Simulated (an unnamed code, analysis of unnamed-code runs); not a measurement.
# Calculated records

**Migration in Al2ZnS4 (Fd-3m): V_S hop (3.5 Å), charge +2**

The cell holds 55 atoms: 16 Al, 8 Zn and 31 S. Cell: a = 9.974 Å, b = 9.974 Å, c = 9.974 Å, α = 90.0°, β = 90.0°, γ = 90.0°. It derives from Al2ZnS4 (space group Fd-3m). Nearest the centre at fractional (0.259, 0.491, 0.625): S40 at 1.72 Å, Al1 at 1.90 Å, S28 at 2.83 Å, Zn18 at 2.84 Å, S32 at 2.85 Å, Al6 at 3.08 Å, S53 at 3.17 Å, S45 at 3.22 Å. The cell carries charge +2.

```
method                                            : plane-wave PAW DFT, PBEsol; relaxation of all atoms of a defect supercell at fixed charge in a uniform background (and 3 further levels or steps)
program                                           : the unnamed code and analysis of the unnamed code runs 0.2.0
settings of one run                               : cutoff 420 eV, 1×1×1 k-mesh, hop length ideal 3.53115 Å
cost                                              : 10 runs, 23 min in all on 4 threads of Arm Neoverse V2, shared host (the runs of this entry)
notes                                             : The cell carries charge +2 in a uniform background. One k-point samples the zone, so gaps and level spacings can miss the band edges.
barrier forward                                   : 1.45 eV
barrier backward                                  : 1.45 eV
end less start                                    : 0.00 eV
hop length                                        : 3.44 Å
band iterations, as the log counts them           : 7
barrier from single points, PBEsol, denser k-mesh : 1.48 eV
```

The top of the band lies 1.45 eV above the start and 1.45 eV above the end, which are alike in energy and neighbours. With an assumed prefactor of 1e13 per second it gives one hop a second along this one path at about 560 K; whether such hops link up through the crystal wasn't checked.

[Logs are printed without paths, hosts, clocks, repeated set-up lines and the standing remarks that a program may print on its own settings, such as how far it seeks lower states.]

[Hosts, paths, dates, database ids (printed as entryN), source tags and the programs' standing remarks are cut or masked in the printed files.]
